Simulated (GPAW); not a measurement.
# Calculated records

### AlAs: optical spectrum from first principles

The structure is cubic, space group F-43m (No. 216). The conventional cell has a = 5.661 Å, b = 5.661 Å, c = 5.661 Å, α = 90.00°, β = 90.00°, γ = 90.00°. Nearest to As lie 4 Al at 2.45 Å. Nearest to Al lie 4 As at 2.45 Å. Farther neighbours are not listed.

```yaml
method: DFT, LDA, plane-wave PAW (GPAW data sets), scalar-relativistic, RPA, optical limit (and 1 further level or step)
program: GPAW 26.7.0
settings_of_one_run: response mesh 11×11×11, line width 0.15 eV, local field cutoff 50 eV, cutoff 500 eV, RPA kernel
cost: 2 runs, 2.5 min in all on 1 thread of Arm Neoverse N1, shared host (the runs of this entry)
notes: Excitons and phonon-assisted transitions are missing; LDA gaps are as a rule too small, which pulls the onset down and ε∞ up. Distinct maxima of Im ε, read by a parabola through the highest points, lie at 2.97 eV (8.4), 4.17 eV (24) and 4.89 eV (14).
electronic_dielectric_constant_eps_infinity_mean_over_x_y_and_z_by_symmetry_where_fewer_were_run_rpa: 9.24
main_peak_of_im_epsilon_first_axis: 4.17 eV
```

At this level (LDA, RPA) AlAs has ε∞ = 9.24 and n = 3.10 at 1550 nm, and Im ε peaks at 4.2 eV. On the mesh the gap is 1.39 eV and the least direct gap 1.87 eV, so on this mesh the band edges lie at different points.

[Machine, clock and banner lines and Python warnings are left out of the logs.]

[Logs are printed without paths, hosts, clocks, repeated set-up lines and the standing remarks that a program may print on its own settings, such as how far it seeks lower states.]

[Hosts, paths, dates, database ids (printed as entryN), source tags and the programs' standing remarks are cut or masked in the printed files.]
